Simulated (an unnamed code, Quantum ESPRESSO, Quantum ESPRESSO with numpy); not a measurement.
# Quantum ESPRESSO and the unnamed code on the carriers of BeSe, part 3 of 4

Aim: do two plane-wave programs agree on the gap, masses and deformation potentials of BeSe?

Quantum ESPRESSO 7.5 and the unnamed code; DFT LDA, scalar-relativistic, plane waves, GBRV ultrasoft pseudopotentials (the session's first sound run).

So far, gap on the ground-state mesh (eV): step 2 (ground state, Quantum ESPRESSO) 2.39. Also hole density-of-states mass at 300 K (m_e): step 5 (transport from the interpolated bands, Quantum ESPRESSO) 1.63.

The database entry behind the starting cell differs from later determinations by our own check (about 1.3 % short), so it need not match the best structure at ambient conditions.

## (6) Deformation potentials, Quantum ESPRESSO

Levels of different cells share no zero. Differences between bands need none; single edges are taken against the potential at the nuclei and a deep semicore band.

Numbers from this step:

```yaml
bulk_modulus: 84.4 GPa
conduction_volume_potential: 4.543 eV, from the deepest semicore band
valence_volume_potential: 2.327 eV, from the deepest semicore band
c11: 138.5 GPa
c12: 57 GPa
c44: 70.7 GPa
shear_deformation_potential_b: -1.865 eV (Bir-Pikus, valence band at Γ)
shear_deformation_potential_d: -4.798 eV (Bir-Pikus, valence band at Γ)
u_of_the_x_valleys: 7.204 eV, Herring-Vogt Xi_u of that conduction valley
effective_acoustic_potentials: 6.66, 6.85 eV, electrons and holes, as the scattering model takes them: the volume part, with a shear part where a uniaxial potential or b and d were obtained; below cubic symmetry the r.m.s. over the strain directions that were run, each counted once
volume_deformation_potential_of_the_gap: 2.216 eV, dE_gap/dlnV
pressure_coefficient_of_the_gap: -26.3 meV/GPa
```

Central differences at +-0.01; hydro per unit volume strain; trig: xy = yz = xz; mean over a degenerate set; potential at the nuclei: smooth potential under a Gaussian of 0.2 Å, mean over atoms; neither reference gives absolute potentials. Deformation, by row:

```
strain        band  point  kx (Å⁻¹)  ky (Å⁻¹)  kz (Å⁻¹)  dE/d(strain), from the electrostatic potential at the nuclei (eV)  the same from the deepest semicore band (eV)  lowest branch less the mean (eV)  highest branch less the mean (eV)
 hydro  conduction      X    -1.236         0         0                                                              2.963                                         4.543                                 -                                  -
 hydro     valence      Γ         0         0         0                                                              0.747                                         2.327                                 0                                  0
    zz  conduction      X    -1.236         0         0                                                              0.561                                         2.144                                 -                                  -
    zz  conduction      X         0         0    -1.236                                                              7.766                                         9.349                                 -                                  -
    zz     valence      Γ         0         0         0                                                              0.749                                         2.332                            -3.731                              1.865
  trig  conduction      X    -1.236         0         0                                                              0.047                                         0.043                                 -                                  -
  trig     valence      Γ         0         0         0                                                             -0.002                                        -0.006                            -16.62                               8.31
```

One per cent more volume, by uniform scaling, moves the gap of 2.39 eV by +22 meV.

## (7) Zone-centre phonons and dielectric response, Quantum ESPRESSO

The response to fields and displacements at Γ gives ε∞, the Born charges and the optical modes.

This step: DFT LDA, scalar-relativistic, plane waves, GBRV ultrasoft pseudopotentials (Quantum ESPRESSO 7.5).

The input, ph.in:

```
phonons
&inputph
   prefix = 'x'
   outdir = './tmp'
   fildyn = 'g.dyn'
   tr2_ph = 1.0d-16
   epsil = .true.
/
0.000000000 0.000000000 0.000000000
```

The input, scf.in:

```
&control
   calculation = 'scf'
   prefix = 'x'
   outdir = './tmp'
   pseudo_dir = './pseudo'
   tprnfor = .true.
   tstress = .true.
/
&system
   ibrav = 0
   nat = 2
   ntyp = 2
   ecutwfc = 45.0
   ecutrho = 270.0
   occupations = 'fixed'
   nbnd = 7
/
&electrons
   conv_thr = 1.0d-12
   mixing_beta = 0.7
   electron_maxstep = 100
/
ATOMIC_SPECIES
 Be      9.0122  Be.upf
 Se     78.9710  Se.upf
CELL_PARAMETERS angstrom
     0.000000000    2.542290231    2.542290231
     2.542290231    0.000000000    2.542290231
     2.542290231    2.542290231    0.000000000
ATOMIC_POSITIONS crystal
 Be     0.000000000   0.000000000   0.000000000
 Se     0.250000000   0.250000000   0.250000000
K_POINTS automatic
 8 8 8 0 0 0
```

On the command line:

```console
OMP_NUM_THREADS=1 mpirun -n 4 ph.x -nk 4 -in ph.in > ph.out
```

The log of the run:

```text
[banner, memory and clock lines left out]
Program PHONON v.7.5

     ./tmp/x.save/

     IMPORTANT: XC functional enforced from input :
     Exchange-correlation= PZ
                           (   1   1   0   0   0   0   0)
     Any further DFT definition will be discarded
     Please, verify this is what you really want

     G-vector sticks info

     Reading collected, re-writing distributed wavefunctions in ./tmp/

     Number and degeneracy of irreps per q-point
       N         xq(1)         xq(2)         xq(3)   N irreps
       1   0.000000000   0.000000000   0.000000000       2
        3   3

     Calculation of q =    0.0000000   0.0000000   0.0000000

     phonons

     bravais-lattice index     =            0
     lattice parameter (alat)  =       6.7942  a.u.
     unit-cell volume          =     221.7696 (a.u.)^3
     number of atoms/cell      =            2
     number of atomic types    =            2
     kinetic-energy cut-off    =      45.0000  Ry
     charge density cut-off    =     270.0000  Ry
     convergence threshold     =      1.0E-16
     beta                      =       0.7000
     number of iterations used =            4
     Exchange-correlation= PZ
                           (   1   1   0   0   0   0   0)

     celldm(1)=    6.79421  celldm(2)=    0.00000  celldm(3)=    0.00000
     celldm(4)=    0.00000  celldm(5)=    0.00000  celldm(6)=    0.00000

     crystal axes: (cart. coord. in units of alat)
               a(1) = (  0.0000  0.7071  0.7071 )
               a(2) = (  0.7071  0.0000  0.7071 )
               a(3) = (  0.7071  0.7071  0.0000 )

     reciprocal axes: (cart. coord. in units 2 pi/alat)
               b(1) = ( -0.7071  0.7071  0.7071 )
               b(2) = (  0.7071 -0.7071  0.7071 )
               b(3) = (  0.7071  0.7071 -0.7071 )

     Atoms inside the unit cell:

     Cartesian axes

     site n.  atom      mass           positions (alat units)
        1  Be      9.0122   tau(    1) = (    0.00000    0.00000    0.00000  )
        2  Se     78.9710   tau(    2) = (    0.35355    0.35355    0.35355  )

     Computing dynamical matrix for
                    q = (   0.0000000   0.0000000   0.0000000 )

     25 Sym.Ops. (with q -> -q+G )

     G cutoff =  315.7054  (  16529 G-vectors)     FFT grid: ( 36, 36, 36)
     G cutoff =  210.4703  (   9185 G-vectors)  smooth grid: ( 30, 30, 30)
     number of k points=    29
                       cart. coord. in units 2pi/alat
        k(    1) = (   0.0000000   0.0000000   0.0000000), wk =   0.0039062
        k(    2) = (   0.0883883   0.0883883  -0.0883883), wk =   0.0312500
        k(    3) = (   0.1767767   0.1767767  -0.1767767), wk =   0.0312500
        k(    4) = (   0.2651650   0.2651650  -0.2651650), wk =   0.0312500
        k(    5) = (  -0.3535534  -0.3535534   0.3535534), wk =   0.0156250
        k(    6) = (   0.1767767   0.0000000   0.0000000), wk =   0.0234375
        k(    7) = (   0.2651650   0.0883883  -0.0883883), wk =   0.0937500
        k(    8) = (   0.3535534   0.1767767  -0.1767767), wk =   0.0937500
        k(    9) = (  -0.2651650  -0.4419417   0.4419417), wk =   0.0937500
        k(   10) = (  -0.1767767  -0.3535534   0.3535534), wk =   0.0937500
        k(   11) = (  -0.0883883  -0.2651650   0.2651650), wk =   0.0937500
        k(   12) = (   0.0000000  -0.1767767   0.1767767), wk =   0.0468750
        k(   13) = (   0.3535534   0.0000000   0.0000000), wk =   0.0234375
        k(   14) = (   0.4419417   0.0883883  -0.0883883), wk =   0.0937500
        k(   15) = (  -0.1767767  -0.5303301   0.5303301), wk =   0.0937500
        k(   16) = (  -0.0883883  -0.4419417   0.4419417), wk =   0.0937500
[...]
k(   22) = (   0.3535534   0.1767767   0.0000000), wk =   0.0937500
        k(   23) = (  -0.2651650  -0.4419417   0.6187184), wk =   0.1875000
        k(   24) = (  -0.1767767  -0.3535534   0.5303301), wk =   0.0937500
        k(   25) = (  -0.1767767  -0.5303301   0.7071068), wk =   0.0937500
        k(   26) = (  -0.0883883  -0.4419417   0.6187184), wk =   0.1875000
        k(   27) = (   0.0000000  -0.3535534   0.5303301), wk =   0.0937500
        k(   28) = (  -0.7071068   0.1767767  -0.0000000), wk =   0.0468750
        k(   29) = (  -0.7071068   0.3535534   0.0000000), wk =   0.0234375

     PseudoPot. # 1 for Be read from file:
     ./pseudo/Be.upf
     Pseudo is Ultrasoft, Zval =  4.0
     Using radial grid of  769 points,  6 beta functions with:
                l(1) =   0
                l(2) =   0
                l(3) =   0
                l(4) =   1
                l(5) =   1
                l(6) =   2
     Q(r) pseudized with 10 coefficients,  rinner =    1.000   1.000   1.000
                                                       1.000   1.000

     PseudoPot. # 2 for Se read from file:
     ./pseudo/Se.upf
     Pseudo is Ultrasoft + core correction, Zval =  6.0
     Using radial grid of  877 points,  6 beta functions with:
                l(1) =   0
                l(2) =   0
                l(3) =   1
                l(4) =   1
                l(5) =   2
                l(6) =   2
     Q(r) pseudized with  8 coefficients,  rinner =    1.300   1.300   1.300
                                                       1.300   1.300

     Mode symmetry, T_d (-43m)  point group:

     Electric field:
     Dielectric constant
     Born effective charges as d Force / d E

     Atomic displacements:
     There are    2 irreducible representations

     Representation     1      3 modes -  To be done

     Representation     2      3 modes -  To be done

     Alpha used in Ewald sum =   2.8000

     Electric Fields Calculation

      thresh= 1.000E-02 alpha_mix =  0.700 |ddv_scf|^2 =  2.424E-07

      thresh= 4.924E-05 alpha_mix =  0.700 |ddv_scf|^2 =  8.100E-09

      thresh= 9.000E-06 alpha_mix =  0.700 |ddv_scf|^2 =  8.274E-11

      thresh= 9.096E-07 alpha_mix =  0.700 |ddv_scf|^2 =  4.604E-13

      thresh= 6.785E-08 alpha_mix =  0.700 |ddv_scf|^2 =  7.001E-15

      thresh= 8.367E-09 alpha_mix =  0.700 |ddv_scf|^2 =  1.258E-17

     End of electric fields calculation

          Dielectric constant in cartesian axis

          (       6.196414378       0.000000000       0.000000000 )
          (       0.000000000       6.196414378       0.000000000 )
          (       0.000000000       0.000000000       6.196414378 )

          Effective charges (d Force / dE) in cartesian axis without acoustic sum rule applied (asr)

           atom    1  Be    Mean Z*:        1.49162
      Ex  (        1.49162        0.00000       -0.00000 )
      Ey  (        0.00000        1.49162       -0.00000 )
      Ez  (       -0.00000       -0.00000        1.49162 )
           atom    2  Se    Mean Z*:       -1.49414
      Ex  (       -1.49414       -0.00000       -0.00000 )
      Ey  (       -0.00000       -1.49414       -0.00000 )
      Ez  (       -0.00000       -0.00000       -1.49414 )

          Effective charges Sum: Mean:       -0.00252
             -0.00252       -0.00000       -0.00000
             -0.00000       -0.00252       -0.00000
             -0.00000       -0.00000       -0.00252

          Effective charges (d Force / dE) in cartesian axis with asr applied:
           atom    1  Be    Mean Z*:        1.49288
      E*x (        1.49288        0.00000        0.00000 )
      E*y (        0.00000        1.49288        0.00000 )
      E*z (        0.00000        0.00000        1.49288 )
           atom    2  Se    Mean Z*:       -1.49288
      E*x (       -1.49288       -0.00000       -0.00000 )
      E*y (       -0.00000       -1.49288       -0.00000 )
      E*z (       -0.00000       -0.00000       -1.49288 )

     Representation #   1 modes #   1   2   3

     Self-consistent Calculation

      thresh= 1.000E-02 alpha_mix =  0.700 |ddv_scf|^2 =  9.315E-08

      thresh= 3.052E-05 alpha_mix =  0.700 |ddv_scf|^2 =  4.525E-09

      thresh= 6.727E-06 alpha_mix =  0.700 |ddv_scf|^2 =  2.114E-10

      thresh= 1.454E-06 alpha_mix =  0.700 |ddv_scf|^2 =  8.679E-13

      thresh= 9.316E-08 alpha_mix =  0.700 |ddv_scf|^2 =  9.470E-15

      thresh= 9.732E-09 alpha_mix =  0.700 |ddv_scf|^2 =  5.092E-17

     End of self-consistent calculation

     Convergence has been achieved

     Representation #   2 modes #   4   5   6

     Self-consistent Calculation

      thresh= 1.000E-02 alpha_mix =  0.700 |ddv_scf|^2 =  2.765E-07

      thresh= 5.259E-05 alpha_mix =  0.700 |ddv_scf|^2 =  4.936E-09

      thresh= 7.026E-06 alpha_mix =  0.700 |ddv_scf|^2 =  2.035E-10

      thresh= 1.427E-06 alpha_mix =  0.700 |ddv_scf|^2 =  3.146E-12

      thresh= 1.774E-07 alpha_mix =  0.700 |ddv_scf|^2 =  6.504E-14

      thresh= 2.550E-08 alpha_mix =  0.700 |ddv_scf|^2 =  4.404E-16

      thresh= 2.098E-09 alpha_mix =  0.700 |ddv_scf|^2 =  1.811E-17

     End of self-consistent calculation

     Convergence has been achieved

     Number of q in the star =    1
     List of q in the star:
          1   0.000000000   0.000000000   0.000000000

          Dielectric constant in cartesian axis

          (       6.196414378       0.000000000       0.000000000 )
          (       0.000000000       6.196414378       0.000000000 )
          (       0.000000000       0.000000000       6.196414378 )

          Effective charges (d Force / dE) in cartesian axis without acoustic sum rule applied (asr)

           atom    1  Be    Mean Z*:        1.49162
      Ex  (        1.49162        0.00000       -0.00000 )
      Ey  (        0.00000        1.49162       -0.00000 )
      Ez  (       -0.00000       -0.00000        1.49162 )
           atom    2  Se    Mean Z*:       -1.49414
      Ex  (       -1.49414       -0.00000       -0.00000 )
      Ey  (       -0.00000       -1.49414       -0.00000 )
      Ez  (       -0.00000       -0.00000       -1.49414 )

          Effective charges Sum: Mean:       -0.00252
             -0.00252       -0.00000       -0.00000
             -0.00000       -0.00252       -0.00000
             -0.00000       -0.00000       -0.00252

          Effective charges (d Force / dE) in cartesian axis with asr applied:
           atom    1  Be    Mean Z*:        1.49288
      E*x (        1.49288        0.00000        0.00000 )
      E*y (        0.00000        1.49288        0.00000 )
      E*z (        0.00000        0.00000        1.49288 )
           atom    2  Se    Mean Z*:       -1.49288
      E*x (       -1.49288       -0.00000       -0.00000 )
      E*y (       -0.00000       -1.49288       -0.00000 )
      E*z (       -0.00000       -0.00000       -1.49288 )

     Diagonalizing the dynamical matrix

     q = (    0.000000000   0.000000000   0.000000000 )

 **************************************************************************
     freq (    1) =      -0.074224 [THz] =      -2.475861 [cm-1]
     freq (    2) =      -0.074224 [THz] =      -2.475861 [cm-1]
     freq (    3) =      -0.074224 [THz] =      -2.475861 [cm-1]
     freq (    4) =      15.682019 [THz] =     523.095846 [cm-1]
     freq (    5) =      15.682019 [THz] =     523.095846 [cm-1]
     freq (    6) =      15.682019 [THz] =     523.095846 [cm-1]
 **************************************************************************

     Mode symmetry, T_d (-43m)  point group:

     freq (   1-   3) =         -2.5  [cm-1]   --> T_2  G_15 P_4   I+R
     freq (   4-   6) =        523.1  [cm-1]   --> T_2  G_15 P_4   I+R
```

This step gave:

| Quantity | Value |
| --- | --- |
| Γ frequencies | -2.48, -2.48, -2.48, 523.1, 523.1, 523.1 cm⁻¹ (negative: imaginary), no sum rule, no LO-TO term |
| Γ symmetry | T_2 G_15 P_4 I+R, T_2 G_15 P_4 I+R, T_2 G_15 P_4 I+R, T_2 G_15 P_4 I+R, T_2 G_15 P_4 I+R, T_2 G_15 P_4 I+R |

ε∞:

```
6.20 0.00 0.00
0.00 6.20 0.00
0.00 0.00 6.20
```

Born charge (rows field, columns displacement), before the sum rule (e), principal values of the symmetric part by kind of site:

```
atom  atoms with these values    low  middle   high   mean
 Be1                        1   1.49    1.49   1.49   1.49
 Se2                        1  -1.49   -1.49  -1.49  -1.49
```

In full for Be1:

```
1.49 0.00 0.00
0.00 1.49 0.00
0.00 0.00 1.49
```

Normalised displacements of the dynamical-matrix file; no sum rule. The modes at Γ (shares of kinetic energy by element, %):

```
mode  frequency (cm⁻¹)          symmetry  Be %  Se %
   1              -2.5  T_2 G_15 P_4 I+R    10    90
   2              -2.5  T_2 G_15 P_4 I+R    10    90
   3              -2.5  T_2 G_15 P_4 I+R    10    90
   4             523.1  T_2 G_15 P_4 I+R    90    10
   5             523.1  T_2 G_15 P_4 I+R    90    10
   6             523.1  T_2 G_15 P_4 I+R    90    10
```

Displacements in mode 6 (523.1 cm⁻¹), the largest set to 1:
```
Be1  0.87  1.00  0.00
Se2 -0.10 -0.11  0.00
```

The ε∞ is isotropic, 6.20. Mean Born charge (rows field, columns displacement), before the sum rule: Be1 1.49, Se2 -1.49 e.

## (8) Modes, infrared intensities and the static constant, Quantum ESPRESSO

The dynamical matrix is diagonalised with the sum rule, and the modes' dipoles give the ionic part of the static constant.

The input, dynmat.in:

```
&input
   fildyn = 'g.dyn'
   asr = 'simple'
   fileig = 'dynmat.eig'
   lperm = .true.
/
```

On the command line:

```console
dynmat.x -in dynmat.in > dynmat.out
```

The log of the run:

```text
[banner, memory and clock lines left out]
Program DYNMAT v.7.5

     Reading Dynamical Matrix from file g.dyn
     ...Force constants read
     ...epsilon and Z* read
     A direction for q was not specified:TO-LO splitting will be absent

     Polarizability (A^3 units)
     multiply by 0.366014 for Clausius-Mossotti correction
        13.589369    0.000000    0.000000
         0.000000   13.589369    0.000000
         0.000000    0.000000   13.589369

     IR activities are in (D/A)^2/amu units

# mode   [cm-1]    [THz]      IR
    1     -0.00   -0.0000    0.0000
    2      0.00    0.0000    0.0000
    3      0.00    0.0000    0.0000
    4    522.93   15.6772    6.3565
    5    522.93   15.6772    6.3565
    6    522.93   15.6772    6.3565

Electronic dielectric permittivity tensor (relative, adimensional)
         6.196414    0.000000    0.000000
         0.000000    6.196414    0.000000
         0.000000    0.000000    6.196414

 ... with zone-center polar mode contributions
         7.705011   -0.000000    0.000000
        -0.000000    7.705011   -0.000000
         0.000000   -0.000000    7.705011
```

This step gave:

| Item | Value |
| --- | --- |
| frequencies | 0, 0, 0, 522.9, 522.9, 522.9 cm⁻¹ |

Unit eigenvectors of the mass-weighted matrix after the sum rule; no LO-TO term. The modes at Γ (shares of kinetic energy by element, %):

```
mode  frequency (cm⁻¹)          symmetry  Be %  Se %
   1               0.0  T_2 G_15 P_4 I+R    10    90
   2               0.0  T_2 G_15 P_4 I+R    10    90
   3               0.0  T_2 G_15 P_4 I+R    10    90
   4             522.9  T_2 G_15 P_4 I+R    90    10
   5             522.9  T_2 G_15 P_4 I+R    90    10
   6             522.9  T_2 G_15 P_4 I+R    90    10
```

Each mode apart, no LO-TO term. Lines of the infrared spectrum (strongest = 100):

```
position (cm⁻¹)  lines merged             label  IR intensity, relative
            523             3  T_2 G_15 P_4 I+R                     100
```

ε₀ (ions relaxed, fixed cell):

```
7.71 0.00 0.00
0.00 7.71 0.00
0.00 0.00 7.71
```

The highest mode in this list at Γ, 522.9 cm⁻¹, is mostly motion of Be (90 % of the kinetic energy). The infrared spectrum is led by the line at 523 cm⁻¹ (T_2 G_15 P_4 I+R).

(Continued in part 4 of 4.)

[Launcher and loader lines and one remark on files are left out of these logs.]

[Logs are printed without paths, hosts, clocks, repeated set-up lines and the standing remarks that a program may print on its own settings, such as how far it seeks lower states.]

[Hosts, paths, dates, database ids (printed as entryN), source tags and the programs' standing remarks are cut or masked in the printed files.]
